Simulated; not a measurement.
## PbO (Litharge): what the settings do to the optical spectrum

How far do the settings move the optical read-outs of PbO (Litharge)? The cell comes from an older database entry, whose edges can differ from later determinations, mostly by under a per cent.

Calculated with an electronic-structure code; DFT, PBE, plane-wave PAW, default files, scalar-relativistic, independent-particle optical response without local fields.

The database entry behind the starting cell differs from later determinations by our own check (an axis about 0.4 % long against later determinations), so it need not match the best structure at ambient conditions.

### Step 1. The structure

Symmetry: P4/nmm, No. 129, tetragonal system. The conventional cell has a = 3.990 Å, b = 3.990 Å, c = 5.010 Å, α = 90.00°, β = 90.00°, γ = 90.00°. Nearest to Pb lie 4 O at 2.33 Å. O has 4 Pb at 2.33 Å nearest. Farther neighbours and most contacts between anions are not listed.

### Step 2. Spectrum

The spectrum is a sum over vertical transitions between filled and empty bands at the fixed density, so many empty bands are needed.

File input.yaml:

```yaml
crystal:
  lattice:
    - [3.99, 0.0, 0.0]
    - [0.0, 3.99, 0.0]
    - [0.0, 0.0, 5.01]
  atoms:
    - { symbol: Pb, position: [0.5, 0.0, 0.76] }
    - { symbol: Pb, position: [0.0, 0.5, 0.24] }
    - { symbol: O, position: [0.5, 0.5, 0.0] }
    - { symbol: O, position: [0.0, 0.0, 0.0] }
kpoints:
  mp_grid: { grid: [6, 6, 5] }
scf:
  occupations: { method: fixed }
hamiltonian:
  xc: pbe
  pseudopotentials: { kind: paw }
output:
  optics:
    e_range: [0, 14]
    de: 0.05
    sigma: 0.1
    nscf_kmesh: { grid: [6, 6, 6] }
    bands: { spectra_wanted_up_to: 14 }
```

Run with:

```
dft run input.yaml --threads 4 --pin off --max-ram 8192MiB --backend cpu --events-out ev --progress --plain --runs-dir out
```

Numbers of over 12 decimals in the logs are rounded to 6 here.

The program printed:

```text
[...]
Crystal: 4 atoms, lattice volume = 79.760 Å³
Basis set: ecut = 420 eV, 1569 PW (Γ)
Bands: 24, of which v1, the nominal top of the filled ones, is band 20 counted from 1 (19 counted from 0)
[...]
Space group: P4/nmm (ITA 129), of the structure as read, at distance tolerance 4.3e-5 Å
k-points: 30 of 180
[...]
preconditioner: auto → Resta (q_TF=auto, 2.432 Å⁻¹)  ε∞=4.0  [insulator: Δε(μ)=1.148 eV  Ē_g=15.281 eV  n_scr=18 (ndim 8)  ℏωp=26.3 eV  f_vac=0.035  ε∞_Penn≈4.0]
[...]
SCF 1 converged in 9 iterations: F = -24947.070484 eV  dr2 = 7.83e-12
[...]
SCF converged after 9 iterations
Free energy (F): -24947.070484 eV
[...]
Fermi energy:    8.472503 eV
[...]
(head of the table of spectra)
# eps_inf(xx yy zz) = 7.389757 7.389757 6.740045
# eps_inf_bands = all
# eps_inf_summed_bands(xx yy zz) = 7.217122 7.217122 6.562977
# eps_inf_completed(xx yy zz) = 7.389757 7.389757 6.740045
# k_sum = mesh_cells
# eps2_relative_error = 0.0007
# eps_inf_relative_error = 0.0038
# f_sum_n_eff(xx yy zz) = 24.788444 24.788444 24.591502 of n_electrons = 40.000000
# f_sum_n_eff_momentum_only(xx yy zz) = 17.087515 17.087515 17.118263
# n_bands = 48
# n_bands_set_by = photon_energy
# valid_up_to_ev = 23.774411
# evaluated_top_ev = 44.450000
# all_electron_strengths = true
# band_completion = completed
# lanczos_steps = 9
# wanted_up_to_ev = 14.000000
# change_inside_cells = 0.0016 (estimated)
```

Run time: 35 s. Hardware: 4 threads of Intel Xeon at 2.50GHz (Skylake/Cascade Lake), shared host; peak memory 0.92 GiB; 2.2 min of CPU time.

Numbers from this step:

- electronic dielectric constant ε∞, mean over x, y and z (by symmetry where fewer were run): 7.173
- absorption onset, first axis (α over 10⁴ cm⁻¹, or the direct gap if that lies higher): 2.142 eV
- main peak of Im epsilon, first axis: 3.761 eV
- photocurrent from vertical transitions in a film 500 nm thick on a perfect mirror (two passes), AM1.5G, no front reflection, all carriers collected: 11.33 mA/cm²
- least direct gap on the mesh: 2.110 eV
- bands summed: 48
- spectra valid up to: 23.77 eV
- program's estimate of the k-sum error in Im epsilon: 0.07 %
- electrons in the f-sum: 24.79

The Im ε has structure finer than the step of the table below, so its rows give means over 0.5 eV, whole bins alone (the curve runs from 0 to 14 eV). Peaks (eV: height): E ∥ x or y 3.75: 15.9; E ∥ z 4.45: 15.6, 7.10: 7.01.

Im ε against photon energy; means over each step:

```
photon energy (eV)  E ∥ x or y    E ∥ z
               1.5           0        0
               2.0       0.132  0.00142
               2.5       0.893     1.06
               3.0        3.37     3.02
               3.5        10.4     6.29
               4.0        14.0     9.68
               4.5        11.1     13.5
               5.0        6.84     7.42
               5.5        5.84     5.70
               6.0        5.79     5.10
               6.5        6.53     4.34
               7.0        4.70     6.43
               7.5        2.98     4.23
               8.0        2.39     2.23
               8.5        2.70     1.77
               9.0        2.57     1.64
               9.5        2.35     1.57
              10.0        3.03     2.07
              10.5        2.42     2.63
              11.0        1.56     2.57
              11.5        1.11     1.60
              12.0       0.888     1.09
              12.5       0.843    0.974
              13.0       0.846    0.999
              13.5       0.998    0.648
```

### Step 3. Scissors of 0.4 eV

A scissors shift moves all empty bands up rigidly, as a cheap stand-in for the quasiparticle correction.

Edit input.yaml of step 2 so:

```diff
@@ -22,2 +22,3 @@
     sigma: 0.1
+    scissors: 0.4
     nscf_kmesh: { grid: [6, 6, 6] }
```

The program printed:

```text
[...]
Crystal: 4 atoms, lattice volume = 79.760 Å³
Basis set: ecut = 420 eV, 1569 PW (Γ)
Bands: 24, of which v1, the nominal top of the filled ones, is band 20 counted from 1 (19 counted from 0)
[...]
k-points: 30 of 180
[...]
SCF 1 converged in 9 iterations: F = -24947.070484 eV  dr2 = 7.83e-12
[...]
SCF converged after 9 iterations
Free energy (F): -24947.070484 eV
[...]
Fermi energy:    8.472503 eV
[...]
(head of the table of spectra)
# eps_inf(xx yy zz) = 6.918437 6.918437 6.332784
# eps_inf_bands = all
# eps_inf_summed_bands(xx yy zz) = 6.739899 6.739899 6.149052
# eps_inf_completed(xx yy zz) = 6.918437 6.918437 6.332784
# k_sum = mesh_cells
# eps2_relative_error = 0.0007
# eps_inf_relative_error = 0.0038
# f_sum_n_eff(xx yy zz) = 24.128400 24.128400 23.961273 of n_electrons = 40.000000
# f_sum_n_eff_momentum_only(xx yy zz) = 16.786942 16.786942 16.799870
# n_bands = 47
# n_bands_set_by = photon_energy
# valid_up_to_ev = 24.017299
# evaluated_top_ev = 44.400000
# all_electron_strengths = true
# band_completion = completed
# lanczos_steps = 9
# wanted_up_to_ev = 14.000000
# change_inside_cells = 0.0017 (estimated)
```

Wall time 35 s (4 threads); peak memory 0.91 GiB.

Numbers from this step:

* electronic dielectric constant ε∞, mean over x, y and z (by symmetry where fewer were run): 6.723
* absorption onset, first axis (α over 10⁴ cm⁻¹, or the direct gap if that lies higher): 2.526 eV
* main peak of Im epsilon, first axis: 4.161 eV
* photocurrent from vertical transitions in a film 500 nm thick on a perfect mirror (two passes), AM1.5G, no front reflection, all carriers collected: 5.649 mA/cm²
* least direct gap on the mesh: 2.510 eV
* bands summed: 47
* spectra valid up to: 24.02 eV
* electrons in the f-sum: 24.13

The runs together, line E ∥ x or y. Im ε, E ∥ x or y against photon energy; read off at these points:

```
photon energy (eV)  base run  scissors of 0.4 eV
             1.750         0                   0
             2.000    0.0166                   0
             2.250     0.592              2.4e-5
             2.500     0.902               0.164
             2.750      1.20               0.753
             3.000      2.93               0.980
             3.250      6.83                1.77
             3.500      9.44                4.20
             3.750      15.9                7.62
             4.000      14.0                12.1
             4.150      12.9                15.9
             4.250      12.5                15.0
             4.500      11.4                13.2
             4.750      8.37                12.6
             5.000      6.48                10.0
             5.250      6.69                7.49
             5.500      5.77                6.18
             5.750      4.99                6.73
             6.000      5.66                5.22
             6.250      6.59                5.15
             6.500      6.49                6.40
             6.600      6.72                6.61
             6.750      6.20                6.49
             7.000      4.64                6.72
             7.250      3.41                5.63
             7.500      2.94                4.02
             7.750      2.67                3.17
             8.000      2.35                2.86
             8.250      2.35                2.54
             8.500      2.49                2.25
             8.750      3.43                2.46
             9.000      2.47                2.79
             9.250      1.95                3.16
             9.500      2.35                2.14
             9.750      2.82                2.01
            10.000      2.98                2.58
            10.150      3.36                2.82
            10.250      3.18                2.78
            10.500      2.47                3.28
            10.750      1.73                2.76
            11.000      1.51                2.18
            11.250      1.54                1.59
            11.500      1.03                1.51
            11.750     0.896                1.34
            12.000     0.882               0.944
            12.250     0.881               0.903
            12.500     0.841               0.877
            12.750     0.810               0.894
            13.000     0.841               0.793
            13.250     0.911               0.823
            13.500      1.04               0.853
            13.750      1.00               0.971
            14.000      1.01                1.01
```

ε∞ goes from 7.17 to 6.72, the least direct gap goes from 2.11 to 2.51 eV, the onset goes from 2.14 to 2.53 eV and the main peak goes from 3.76 to 4.16 eV, at about the same cost.

### Step 4. Scissors of 0.8 eV

The gap is opened by hand; the transitions move up and the static response falls.

Edit input.yaml of step 3 so:

```diff
@@ -22,3 +22,3 @@
     sigma: 0.1
-    scissors: 0.4
+    scissors: 0.8
     nscf_kmesh: { grid: [6, 6, 6] }
```

The program printed:

```text
[...]
Crystal: 4 atoms, lattice volume = 79.760 Å³
Basis set: ecut = 420 eV, 1569 PW (Γ)
Bands: 24, of which v1, the nominal top of the filled ones, is band 20 counted from 1 (19 counted from 0)
[...]
k-points: 30 of 180
[...]
SCF 1 converged in 9 iterations: F = -24947.070484 eV  dr2 = 7.83e-12
[...]
SCF converged after 9 iterations
Free energy (F): -24947.070484 eV
[...]
Fermi energy:    8.472503 eV
[...]
(head of the table of spectra)
# eps_inf(xx yy zz) = 6.521244 6.521244 5.987668
# eps_inf_bands = all
# eps_inf_summed_bands(xx yy zz) = 6.337065 6.337065 5.797316
# eps_inf_completed(xx yy zz) = 6.521244 6.521244 5.987668
# k_sum = mesh_cells
# eps2_relative_error = 0.0007
# eps_inf_relative_error = 0.0038
# f_sum_n_eff(xx yy zz) = 23.519668 23.519668 23.303404 of n_electrons = 40.000000
# f_sum_n_eff_momentum_only(xx yy zz) = 16.505881 16.505881 16.484124
# n_bands = 46
# n_bands_set_by = photon_energy
# valid_up_to_ev = 23.795010
# evaluated_top_ev = 44.400000
# all_electron_strengths = true
# band_completion = completed
# lanczos_steps = 9
# wanted_up_to_ev = 14.000000
# change_inside_cells = 0.0014 (estimated)
```

The job ended after 33 s (4 threads; peak memory 0.89 GiB; 2.1 min of CPU time).

This step gave:

- electronic dielectric constant ε∞, mean over x, y and z (by symmetry where fewer were run): 6.343
- absorption onset, first axis (α over 10⁴ cm⁻¹, or the direct gap if that lies higher): 2.915 eV
- main peak of Im epsilon, first axis: 4.561 eV
- photocurrent from vertical transitions in a film 500 nm thick on a perfect mirror (two passes), AM1.5G, no front reflection, all carriers collected: 2.231 mA/cm²
- least direct gap on the mesh: 2.910 eV
- bands summed: 46
- spectra valid up to: 23.80 eV
- electrons in the f-sum: 23.52

The runs together, line E ∥ x or y. Im ε, E ∥ x or y against photon energy; read off at these points:

```
photon energy (eV)  base run  scissors of 0.8 eV
             1.750         0                   0
             2.000    0.0166                   0
             2.250     0.592                   0
             2.500     0.902                   0
             2.750      1.20             0.00292
             3.000      2.93               0.466
             3.250      6.83               0.859
             3.500      9.44                1.08
             3.750      15.9                2.54
             4.000      14.0                6.11
             4.250      12.5                8.61
             4.500      11.4                15.2
             4.550      10.7                15.9
             4.750      8.37                14.3
             5.000      6.48                12.7
             5.250      6.69                12.1
             5.500      5.77                8.88
             5.750      4.99                6.76
             6.000      5.66                6.43
             6.250      6.59                6.11
             6.500      6.49                4.97
             6.600      6.72                5.06
             6.750      6.20                5.40
             7.000      4.64                6.61
             7.250      3.41                6.41
             7.500      2.94                6.47
             7.750      2.67                4.99
             8.000      2.35                3.58
             8.250      2.35                2.99
             8.500      2.49                2.74
             8.750      3.43                2.41
             9.000      2.47                2.28
             9.250      1.95                2.48
             9.500      2.35                3.33
             9.750      2.82                2.69
            10.000      2.98                1.98
            10.150      3.36                2.01
            10.250      3.18                2.22
            10.500      2.47                2.76
            10.750      1.73                2.84
            11.000      1.51                3.33
            11.250      1.54                2.53
            11.500      1.03                1.83
            11.750     0.896                1.53
            12.000     0.882                1.55
            12.250     0.881                1.10
            12.500     0.841               0.900
            12.750     0.810               0.893
            13.000     0.841               0.878
            13.250     0.911               0.874
            13.500      1.04               0.799
            13.750      1.00               0.834
            14.000      1.01               0.886
```

ε∞ goes from 7.17 to 6.34, the least direct gap goes from 2.11 to 2.91 eV, the onset goes from 2.14 to 2.91 eV and the main peak goes from 3.76 to 4.56 eV, at about the same cost.

### Step 5. Scissors of 1.2 eV

Edit input.yaml of step 4 so:

```diff
@@ -22,3 +22,3 @@
     sigma: 0.1
-    scissors: 0.8
+    scissors: 1.2
     nscf_kmesh: { grid: [6, 6, 6] }
```

The program printed:

```text
[...]
Crystal: 4 atoms, lattice volume = 79.760 Å³
Basis set: ecut = 420 eV, 1569 PW (Γ)
Bands: 24, of which v1, the nominal top of the filled ones, is band 20 counted from 1 (19 counted from 0)
[...]
k-points: 30 of 180
[...]
SCF 1 converged in 9 iterations: F = -24947.070484 eV  dr2 = 7.83e-12
[...]
SCF converged after 9 iterations
Free energy (F): -24947.070484 eV
[...]
Fermi energy:    8.472503 eV
[...]
(head of the table of spectra)
# eps_inf(xx yy zz) = 6.181029 6.181029 5.689733
# eps_inf_bands = all
# eps_inf_summed_bands(xx yy zz) = 5.991431 5.991431 5.492717
# eps_inf_completed(xx yy zz) = 6.181029 6.181029 5.689733
# k_sum = mesh_cells
# eps2_relative_error = 0.0008
# eps_inf_relative_error = 0.0038
# f_sum_n_eff(xx yy zz) = 22.964130 22.964130 22.592579 of n_electrons = 40.000000
# f_sum_n_eff_momentum_only(xx yy zz) = 16.242383 16.242383 16.149637
# n_bands = 45
# n_bands_set_by = photon_energy
# valid_up_to_ev = 23.961027
# evaluated_top_ev = 44.300000
# all_electron_strengths = true
# band_completion = completed
# lanczos_steps = 9
# wanted_up_to_ev = 14.000000
# change_inside_cells = 0.0012 (estimated)
```

Run time: 34 s. Hardware: 4 threads; peak memory 0.88 GiB.

Numbers from this step:

```
electronic dielectric constant ε∞, mean over x, y and z (by symmetry where fewer were run)                                                          : 6.017
absorption onset, first axis (α over 10⁴ cm⁻¹, or the direct gap if that lies higher)                                                               : 3.310 eV
main peak of Im epsilon, first axis                                                                                                                 : 4.961 eV
photocurrent from vertical transitions in a film 500 nm thick on a perfect mirror (two passes), AM1.5G, no front reflection, all carriers collected : 0.7555 mA/cm²
least direct gap on the mesh                                                                                                                        : 3.310 eV
bands summed                                                                                                                                        : 45
spectra valid up to                                                                                                                                 : 23.96 eV
program's estimate of the k-sum error in Im epsilon                                                                                                 : 0.08 %
electrons in the f-sum                                                                                                                              : 22.96
```

The runs together, line E ∥ x or y. Table of Im ε, E ∥ x or y by photon energy; read off at these points:

```
photon energy (eV)  base run  scissors of 1.2 eV
             1.750         0                   0
             2.000    0.0166                   0
             2.250     0.592                   0
             2.500     0.902                   0
             2.750      1.20                   0
             3.000      2.93                   0
             3.250      6.83              0.0628
             3.500      9.44               0.684
             3.750      15.9               0.942
             4.000      14.0                1.43
             4.250      12.5                3.44
             4.500      11.4                7.29
             4.750      8.37                10.6
             4.950      6.76                15.9
             5.000      6.48                15.6
             5.250      6.69                13.6
             5.500      5.77                12.6
             5.750      4.99                10.7
             6.000      5.66                7.91
             6.250      6.59                6.28
             6.500      6.49                6.82
             6.600      6.72                6.46
             6.750      6.20                5.47
             7.000      4.64                5.06
             7.250      3.41                6.05
             7.500      2.94                6.56
             7.750      2.67                6.63
             8.000      2.35                5.92
             8.250      2.35                4.31
             8.500      2.49                3.28
             8.750      3.43                2.90
             9.000      2.47                2.60
             9.250      1.95                2.29
             9.500      2.35                2.41
             9.750      2.82                2.58
            10.000      2.98                3.35
            10.150      3.36                2.69
            10.250      3.18                2.28
            10.500      2.47                1.96
            10.750      1.73                2.47
            11.000      1.51                2.82
            11.250      1.54                3.14
            11.500      1.03                2.97
            11.750     0.896                2.37
            12.000     0.882                1.65
            12.250     0.881                1.50
            12.500     0.841                1.47
            12.750     0.810               0.984
            13.000     0.841               0.899
            13.250     0.911               0.877
            13.500      1.04               0.887
            13.750      1.00               0.810
            14.000      1.01               0.818
```

ε∞ goes from 7.17 to 6.02, the least direct gap goes from 2.11 to 3.31 eV, the onset goes from 2.14 to 3.31 eV and the main peak goes from 3.76 to 4.96 eV, at about the same cost.

(Part 1 of 2 ends here.)

[Logs are printed without paths, hosts, clocks, repeated set-up lines and the standing remarks that a program may print on its own settings, such as how far it seeks lower states.]

[Hosts, paths, dates, database ids (printed as entryN), source tags and the programs' standing remarks are cut or masked in the printed files.]
